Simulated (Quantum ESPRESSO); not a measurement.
**Magnetic state of CeZn from several starts**

Does CeZn prefer parallel or opposed moments, or none?

Calculated with Quantum ESPRESSO 7.5; PBE with U = 4.8 eV on Ce f (atomic projectors); plane waves with SSSP 1.3 efficiency PBE potentials, no spin-orbit coupling.

**1. The structure**

Symmetry: Pm-3m, No. 221, cubic system. The conventional cell has a = 3.700 Å, b = 3.700 Å, c = 3.700 Å, α = 90.00°, β = 90.00°, γ = 90.00°. Nearest to Ce lie 8 Zn at 3.20 Å. Nearest to Zn lie 8 Ce at 3.20 Å. Farther neighbours are not listed.

The cell comes from the Crystallography Open Database.

**2. Run 1, typed as ferro +**

The signs are those of the starting moments on the seeded atoms, the atoms that are given a moment.

pw.in

```
&CONTROL
  calculation = 'scf'
  prefix = 'pwscf'
  outdir = './tmp'
  pseudo_dir = './pseudo'
  disk_io = 'nowf'
  tprnfor = .true.
  tstress = .true.
/
&SYSTEM
  ibrav = 0
  celldm(1) = 8
  nat = 2
  ntyp = 2
  ecutwfc = 50
  ecutrho = 400
  nbnd = 24
  occupations = 'smearing'
  smearing = 'fd'
  degauss = 0.00367493
  nspin = 2
  starting_magnetization(1) = 0.0833
  starting_magnetization(2) = 0
/
&ELECTRONS
  conv_thr = 4d-09
  electron_maxstep = 150
  mixing_beta = 0.3
/
ATOMIC_SPECIES
Ce    140.1160 Ce.paw.z_12.atompaw.wentzcovitch.v1.2.upf
Zn     65.3800 Zn_pbe_v1.uspp.F.UPF
CELL_PARAMETERS alat
   0.8739983326394    0.0000000000000    0.0000000000000
   0.0000000000000    0.8739983326394    0.0000000000000
   0.0000000000000    0.0000000000000    0.8739983326394
ATOMIC_POSITIONS crystal
Ce      0.5000000000    0.5000000000    0.5000000000
Zn      0.0000000000    0.0000000000    0.0000000000
K_POINTS automatic
8 8 8 0 0 0
HUBBARD {atomic}
U Ce-4f 4.8000
```

On the command line:

```
OMP_NUM_THREADS=1 mpirun -n 2 pw.x -nk 2 -in pw.in > pw.out
```

Log:

```text
Program PWSCF v.7.5 starts

     file Ce.paw.z_12.atompaw.wentzcovitch.v1.2.upf: wavefunction(s)  6S 0P 5D 0D 4F 0F renormalized
     Message from routine setup:
     using ibrav=0 with symmetry is DISCOURAGED, use correct ibrav instead

     K-points division:     npool     =       2
     Subspace diagonalization in iterative solution of the eigenvalue problem:

     G-vector sticks info
     --------------------
     sticks:   dense  smooth     PW     G-vecs:    dense   smooth      PW
     Sum        1565     777    241                46297    16279    2801

     Using Slab Decomposition

     bravais-lattice index     =            0
     lattice parameter (alat)  =       8.0000  a.u.
     unit-cell volume          =     341.8234 (a.u.)^3
     number of atoms/cell      =            2
     number of atomic types    =            2
     number of electrons       =        32.00
     number of Kohn-Sham states=           24
     kinetic-energy cutoff     =      50.0000  Ry
     charge density cutoff     =     400.0000  Ry
     scf convergence threshold =      4.0E-09
     mixing beta               =       0.3000
     number of iterations used =            8  plain     mixing
     Exchange-correlation= SLA  PW   PBE  PBE
                           (   1   4   3   4   0   0   0)
     Hubbard projectors: atomic
     Hubbard parameters of DFT+U (Dudarev formulation) in eV:
     U(Ce-4f) =  4.8000

     Internal variables: lda_plus_u =T, lda_plus_u_kind = 0

     Internal variables: orbital_resolved =F, hub_pot_fix =F, apply_U = F

     celldm(1)=   8.000000  celldm(2)=   0.000000  celldm(3)=   0.000000
     celldm(4)=   0.000000  celldm(5)=   0.000000  celldm(6)=   0.000000

     crystal axes: (cart. coord. in units of alat)
               a(1) = (   0.873998   0.000000   0.000000 )
               a(2) = (   0.000000   0.873998   0.000000 )
               a(3) = (   0.000000   0.000000   0.873998 )

     reciprocal axes: (cart. coord. in units 2 pi/alat)
               b(1) = (  1.144167  0.000000  0.000000 )
               b(2) = (  0.000000  1.144167  0.000000 )
               b(3) = (  0.000000  0.000000  1.144167 )

     PseudoPot. # 1 for Ce read from file:
     Ce.paw.z_12.atompaw.wentzcovitch.v1.2.upf
     Pseudo is Projector augmented-wave + core cor, Zval = 12.0
     Generated using ATOMPAW code
     Shape of augmentation charge: BESSEL
     Using radial grid of 1102 points,  8 beta functions with:
                l(1) =   0
                l(2) =   0
                l(3) =   1
                l(4) =   1
                l(5) =   2
                l(6) =   2
                l(7) =   3
                l(8) =   3
     Q(r) pseudized with 0 coefficients

     PseudoPot. # 2 for Zn read from file:
     Zn_pbe_v1.uspp.F.UPF
     Pseudo is Ultrasoft, Zval = 20.0
     Generated by new atomic code, or converted to UPF format
     Using radial grid of  943 points,  6 beta functions with:
                l(1) =   0
                l(2) =   0
                l(3) =   1
                l(4) =   1
                l(5) =   2
                l(6) =   2
     Q(r) pseudized with  8 coefficients,  rinner =    1.100   1.100   1.100
                                                       1.100   1.100

     atomic species   valence    mass     pseudopotential
     Ce               12.00   140.11600     Ce( 1.00)
     Zn               20.00    65.38000     Zn( 1.00)

     Starting magnetic structure
     atomic species   magnetization
     Ce              0.083
     Zn              0.000

     48 Sym. Ops., with inversion, found

   Cartesian axes

     site n.     atom                  positions (alat units)
         1        Ce     tau(   1) = (   0.4369992   0.4369992   0.4369992  )
         2        Zn     tau(   2) = (   0.0000000   0.0000000   0.0000000  )

     number of k points=    35  Fermi-Dirac smearing, width (Ry)=  0.0037
                       cart. coord. in units 2pi/alat
        k(    1) = (   0.0000000   0.0000000   0.0000000), wk =   0.0019531
        k(    2) = (   0.0000000   0.0000000   0.1430209), wk =   0.0117188
        k(    3) = (   0.0000000   0.0000000   0.2860417), wk =   0.0117188
        k(    4) = (   0.0000000   0.0000000   0.4290626), wk =   0.0117188
        k(    5) = (   0.0000000   0.0000000  -0.5720835), wk =   0.0058594
        [... 30 further k-points ...]

     Dense  grid:    46297 G-vectors     FFT dimensions: (  45,  45,  45)

     Smooth grid:    16279 G-vectors     FFT dimensions: (  32,  32,  32)

     Generating pointlists ...
     new r_m :   0.3122 (alat units)  2.4978 (a.u.) for type    1
     new r_m :   0.3122 (alat units)  2.4978 (a.u.) for type    2

     Initial potential from superposition of free atoms

     starting charge      31.9929, renormalised to      32.0000

     STARTING HUBBARD OCCUPATIONS:

     =================== HUBBARD OCCUPATIONS ===================
     ------------------------ ATOM    1 ------------------------
     Tr[ns(  1)] (up, down, total) =   1.00000  0.00000  1.00000
     Atomic magnetic moment for atom   1 =   1.00000
     [... lines left out ...]
     Number of occupied Hubbard levels =    1.0000

     Atomic wfc used for Hubbard projectors are NOT orthogonalized

     Starting wfcs are   45 randomized atomic wfcs
     Checking if some PAW data can be deallocated...

     Self-consistent Calculation

     iteration #  1     ecut=    50.00 Ry     beta= 0.30
     Davidson diagonalization with overlap
     ethr =  1.00E-02,  avg # of iterations =  1.7

     =================== HUBBARD OCCUPATIONS ===================
     ------------------------ ATOM    1 ------------------------
     Tr[ns(  1)] (up, down, total) =   0.15455  0.05783  0.21238
     Atomic magnetic moment for atom   1 =   0.09672
     [... lines left out ...]
     Number of occupied Hubbard levels =    0.2124

     total energy              =    -943.38955283 Ry
     estimated scf accuracy    <       0.35694204 Ry

     total magnetization       =     0.23 Bohr mag/cell
     absolute magnetization    =     0.24 Bohr mag/cell

     iteration #  2     ecut=    50.00 Ry     beta= 0.30
     Davidson diagonalization with overlap
     ethr =  1.12E-03,  avg # of iterations =  2.6

     total energy              =    -943.36571151 Ry
     estimated scf accuracy    <       0.78390168 Ry

     total magnetization       =     2.00 Bohr mag/cell
     absolute magnetization    =     2.00 Bohr mag/cell

     iteration #  3     ecut=    50.00 Ry     beta= 0.30
     Davidson diagonalization with overlap
     ethr =  1.12E-03,  avg # of iterations =  1.6

     total energy              =    -943.45285657 Ry
     estimated scf accuracy    <       0.19188221 Ry

     total magnetization       =     0.22 Bohr mag/cell
     absolute magnetization    =     0.22 Bohr mag/cell

     [... further iterations left out ...]

     iteration # 20     ecut=    50.00 Ry     beta= 0.30
     Davidson diagonalization with overlap
     ethr =  2.76E-10,  avg # of iterations =  3.5

     negative rho (up, down):  0.000E+00 2.572E-03

     total energy              =    -943.46629672 Ry
     estimated scf accuracy    <       0.00000001 Ry

     total magnetization       =     0.83 Bohr mag/cell
     absolute magnetization    =     0.83 Bohr mag/cell

     iteration # 21     ecut=    50.00 Ry     beta= 0.30
     Davidson diagonalization with overlap
     ethr =  4.67E-11,  avg # of iterations =  4.9

     negative rho (up, down):  0.000E+00 2.565E-03

     total energy              =    -943.46629673 Ry
     estimated scf accuracy    <          5.2E-09 Ry

     total magnetization       =     0.83 Bohr mag/cell
     absolute magnetization    =     0.83 Bohr mag/cell

     iteration # 22     ecut=    50.00 Ry     beta= 0.30
     Davidson diagonalization with overlap
     ethr =  1.62E-11,  avg # of iterations =  5.4

     negative rho (up, down):  0.000E+00 2.561E-03

     total energy              =    -943.46629678 Ry
     estimated scf accuracy    <          8.0E-09 Ry

     total magnetization       =     0.83 Bohr mag/cell
     absolute magnetization    =     0.83 Bohr mag/cell

     iteration # 23     ecut=    50.00 Ry     beta= 0.30
     Davidson diagonalization with overlap
     ethr =  1.62E-11,  avg # of iterations =  3.2

     negative rho (up, down):  0.000E+00 2.559E-03

     Magnetic moment per site  (integrated on atomic sphere of radius R)
     atom   1 (R=0.312)  charge=  9.5002  magn=  0.7448
     atom   2 (R=0.312)  charge= 19.5557  magn=  0.0192

     End of self-consistent calculation

     =================== HUBBARD OCCUPATIONS ===================
     ------------------------ ATOM    1 ------------------------
     Tr[ns(  1)] (up, down, total) =   0.85702  0.05702  0.91404
     Atomic magnetic moment for atom   1 =   0.79999
     [... lines left out ...]
     Number of occupied Hubbard levels =    0.9140

     [... lines left out ...]
     the Fermi energy is    12.0950 ev

!    total energy              =    -943.46629678 Ry
     estimated scf accuracy    <          5.7E-10 Ry
     smearing contrib. (-TS)   =      -0.00469477 Ry
     internal energy E=F+TS    =    -943.46160201 Ry

     The total energy is F=E-TS. E is the sum of the following terms:
     one-electron contribution =    -442.13665121 Ry
     hartree contribution      =     234.90361922 Ry
     xc contribution           =     -55.79380763 Ry
     ewald contribution        =    -275.80417239 Ry
     Hubbard energy            =       0.12986038 Ry
     one-center paw contrib.   =    -404.76045038 Ry

     total magnetization       =     0.83 Bohr mag/cell
     absolute magnetization    =     0.83 Bohr mag/cell

     convergence has been achieved in  23 iterations

     negative rho (up, down):  0.000E+00 2.559E-03

     Forces acting on atoms (cartesian axes, Ry/au):

     atom    1 type  1   force =     0.00000000    0.00000000    0.00000000
     atom    2 type  2   force =     0.00000000    0.00000000    0.00000000

     Total force =     0.000000     Total SCF correction =     0.000000

     Computing stress (Cartesian axis) and pressure

     negative rho (up, down):  0.000E+00 2.559E-03
          total   stress  (Ry/bohr**3)                   (kbar)     P=      -16.28
  -0.00011068   0.00000000   0.00000000          -16.28        0.00        0.00
   0.00000000  -0.00011068   0.00000000            0.00      -16.28        0.00
   0.00000000   0.00000000  -0.00011068            0.00        0.00      -16.28

=------------------------------------------------------------------------------=
   JOB DONE.
=------------------------------------------------------------------------------=
```

Run time: 84 s. Hardware: 2 MPI ranks of Arm Neoverse V2, shared host; peak memory 0.63 GiB; 2.8 min of CPU time.

Spin moment in the atom's sphere by atom:

| atom | spin moment in the atom's sphere (μB) |
| --- | --- |
| Ce1 | 0.745 |
| Zn2 | 0.019 |

Read from the output:

```yaml
smearing_term_ts: 0.06388 eV
pressure: -1.628 GPa
magnetization: 0.829 μB
absolute_magnetization: 0.831 μB
final_state: ferromagnetic
```

Spin density in the ac plane at fractional y = 0.000, with atoms of Zn within 0.2 Å of it.

Values in units of 1e-2 e/Å³, 14 rows by 14 columns, each cell a mean:
```
0.9 0.4 0.1 0.1 0.2 0.2 0.3 0.3 0.3 0.2 0.1 0.1 0.3 0.7
0.5 0.0 0.0 0.1 0.2 0.2 0.3 0.3 0.3 0.2 0.1 0.1 0.0 0.3
0.1 0.1 0.1 0.1 0.2 0.2 0.3 0.3 0.3 0.2 0.2 0.1 0.1 0.1
0.1 0.1 0.1 0.2 0.2 0.2 0.2 0.3 0.2 0.2 0.2 0.2 0.1 0.1
0.2 0.2 0.2 0.2 0.2 0.2 0.2 0.2 0.2 0.2 0.2 0.2 0.2 0.2
0.2 0.3 0.3 0.2 0.2 0.2 0.1 0.1 0.1 0.2 0.2 0.3 0.3 0.3
0.3 0.3 0.3 0.3 0.2 0.1 0.0 0.0 0.1 0.2 0.3 0.3 0.3 0.3
0.3 0.3 0.3 0.3 0.2 0.1 0.1 0.0 0.1 0.2 0.2 0.3 0.3 0.3
0.2 0.2 0.2 0.2 0.2 0.2 0.1 0.1 0.2 0.2 0.2 0.2 0.2 0.2
0.2 0.2 0.2 0.2 0.2 0.2 0.2 0.2 0.2 0.2 0.2 0.2 0.2 0.2
0.1 0.1 0.1 0.2 0.2 0.2 0.3 0.3 0.2 0.2 0.2 0.1 0.1 0.1
0.1 0.0 0.1 0.1 0.2 0.2 0.3 0.3 0.3 0.2 0.1 0.1 0.0 0.1
0.6 0.0 0.0 0.1 0.2 0.2 0.3 0.3 0.3 0.2 0.1 0.1 0.0 0.4
1.1 0.6 0.1 0.1 0.2 0.2 0.3 0.3 0.2 0.2 0.1 0.1 0.5 0.9
```
Columns run along a (3.7 Å), rows up along c (3.7 Å). Atoms in or near the plane, at fractional coordinates: Zn at (0.00, 0.00).

Valence density in the ac plane at fractional y = 0.000, with atoms of Zn within 0.2 Å of it. It is the smooth field of the valence electrons, not physical close to the nuclei.

Ten steps, logarithmic in the rise over the least value, from '_' (0 e/Å³) to '@' (69 e/Å³), each cell a mean:
```
@@##--..______________::**@@
**==::________________..--**
::..____________________..::
____________________________
____________________________
____________________________
____________________________
____________________________
____________________________
____________________________
..________________________..
--::..__________________::--
##++::________________..==##
@@##--..______________::**@@
```
Columns run along a (3.7 Å), rows up along c (3.7 Å). Atoms in or near the plane, at fractional coordinates: Zn at (0.00, 0.00).

**3. Run 2, typed as antiferro q=(0,0,1/2) +−**

This order needs a doubled cell of 4 atoms. The wavevector q is in fractions of the reciprocal vectors of the crystal's primitive cell, as the cells of these inputs are built from it; moments change sign between cells as cos(2π q·R).

pw.in

```
&CONTROL
  calculation = 'scf'
  prefix = 'pwscf'
  outdir = './tmp'
  pseudo_dir = './pseudo'
  disk_io = 'nowf'
  tprnfor = .true.
  tstress = .true.
/
&SYSTEM
  ibrav = 0
  celldm(1) = 8
  nat = 4
  ntyp = 3
  ecutwfc = 50
  ecutrho = 400
  nbnd = 42
  occupations = 'smearing'
  smearing = 'fd'
  degauss = 0.00367493
  nspin = 2
  starting_magnetization(1) = 0.0833
  starting_magnetization(2) = -0.0833
  starting_magnetization(3) = 0
/
&ELECTRONS
  conv_thr = 8d-09
  electron_maxstep = 150
  mixing_beta = 0.3
/
ATOMIC_SPECIES
Ce1   140.1160 Ce.paw.z_12.atompaw.wentzcovitch.v1.2.upf
Ce2   140.1160 Ce.paw.z_12.atompaw.wentzcovitch.v1.2.upf
Zn     65.3800 Zn_pbe_v1.uspp.F.UPF
CELL_PARAMETERS alat
   0.8739983326394    0.0000000000000    0.0000000000000
   0.0000000000000    0.8739983326394    0.0000000000000
   0.0000000000000    0.0000000000000    1.7479966652788
ATOMIC_POSITIONS crystal
Ce1     0.5000000000    0.5000000000    0.2500000000
Ce2     0.5000000000    0.5000000000    0.7500000000
Zn      0.0000000000    0.0000000000    0.0000000000
Zn      0.0000000000    0.0000000000    0.5000000000
K_POINTS automatic
8 8 4 0 0 0
HUBBARD {atomic}
U Ce1-4f 4.8000
U Ce2-4f 4.8000
```

Log:

```text
     [... lines left out ...]
Program PWSCF v.7.5 starts
     [... lines left out ...]
     number of atoms/cell      =            4
     [... lines left out ...]
     number of electrons       =        64.00
     number of Kohn-Sham states=           42
     kinetic-energy cutoff     =      50.0000  Ry
     charge density cutoff     =     400.0000  Ry
     scf convergence threshold =      8.0E-09
     [... lines left out ...]
     16 Sym. Ops., with inversion, found ( 8 have fractional translation)
     [... lines left out ...]
     number of k points=    45  Fermi-Dirac smearing, width (Ry)=  0.0037
     [... lines left out ...]
     iteration # 98     ecut=    50.00 Ry     beta= 0.30
     [... lines left out ...]
[key lines of the parts left out:]
total energy              =   -1886.96485636 Ry
total magnetization       =     0.15 Bohr mag/cell
```

It took 22 min on 2 MPI ranks; peak memory 1.4 GiB.

Residual by cycle:

cycle, log10 residual and a bar from the least value:
```
        1        1.0 #######################
       10        0.7 #####################
       18        2.1 ##############################
       27        0.6 #####################
       36        0.7 #####################
       45        0.6 #####################
       53        0.3 ###################
       62       -2.0 #####
       71       -1.0 ###########
       80       -1.8 ######
       88       -1.7 #######
       97       -2.9
```

The run was cut off at its time limit.

After 97 cycles the residual stands at 0.0013.

**4. Run 3 (antiferro q=(0,1/2,1/2) +−)**

This order needs a doubled cell of 4 atoms.

pw.in: that of step 3 with these lines changed.

```diff
@@ -36,11 +36,11 @@
    0.8739983326394    0.0000000000000    0.0000000000000
-   0.0000000000000    0.8739983326394    0.0000000000000
-   0.0000000000000    0.0000000000000    1.7479966652788
+   0.0000000000000    1.7479966652788    0.0000000000000
+   0.0000000000000    0.8739983326394    0.8739983326394
 ATOMIC_POSITIONS crystal
-Ce1     0.5000000000    0.5000000000    0.2500000000
-Ce2     0.5000000000    0.5000000000    0.7500000000
+Ce1     0.5000000000    0.0000000000    0.5000000000
+Ce2     0.5000000000    0.5000000000    0.5000000000
 Zn      0.0000000000    0.0000000000    0.0000000000
-Zn      0.0000000000    0.0000000000    0.5000000000
+Zn      0.0000000000    0.5000000000    0.0000000000
 K_POINTS automatic
-8 8 4 0 0 0
+8 4 8 0 0 0
 HUBBARD {atomic}
```

Log:

```text
     [... lines left out ...]
Program PWSCF v.7.5 starts
     [... lines left out ...]
     number of atoms/cell      =            4
     [... lines left out ...]
     number of electrons       =        64.00
     number of Kohn-Sham states=           42
     kinetic-energy cutoff     =      50.0000  Ry
     charge density cutoff     =     400.0000  Ry
     scf convergence threshold =      8.0E-09
     [... lines left out ...]
     16 Sym. Ops., with inversion, found ( 8 have fractional translation)
     [... lines left out ...]
     number of k points=    45  Fermi-Dirac smearing, width (Ry)=  0.0037
     [... lines left out ...]
     iteration # 70     ecut=    50.00 Ry     beta= 0.30
     [... lines left out ...]
[key lines of the parts left out:]
total energy              =   -1884.47777147 Ry
total magnetization       =    -0.15 Bohr mag/cell
```

The job ended after 19 min (2 MPI ranks; peak memory 1.4 GiB).

Residual by cycle:

cycle, log10 residual and a bar from the least value:
```
        1        1.8 ###################
        7        0.7 
       13        1.3 ##########
       20        1.2 ########
       26        1.0 #####
       32        1.3 ##########
       38        1.9 ###################
       44        1.4 ############
       50        1.3 ###########
       57        1.3 ##########
       63        1.3 ##########
       69        2.5 ##############################
```

The run was cut off at its time limit.

After 69 cycles the residual stands at 317.

(Continued in part 2 of 2.)

[Logs and program files are shortened in this print: banners, set-up blocks, solver, clock and traceback lines can be left out without a mark of their own.]

[Logs are printed without paths, hosts, clocks, repeated set-up lines and the standing remarks that a program may print on its own settings, such as how far it seeks lower states.]

[Hosts, paths, dates, database ids (printed as entryN), source tags and the programs' standing remarks are cut or masked in the printed files.]

[Where a cell is said to come from a database of computed structures, the database is the Materials Project.]
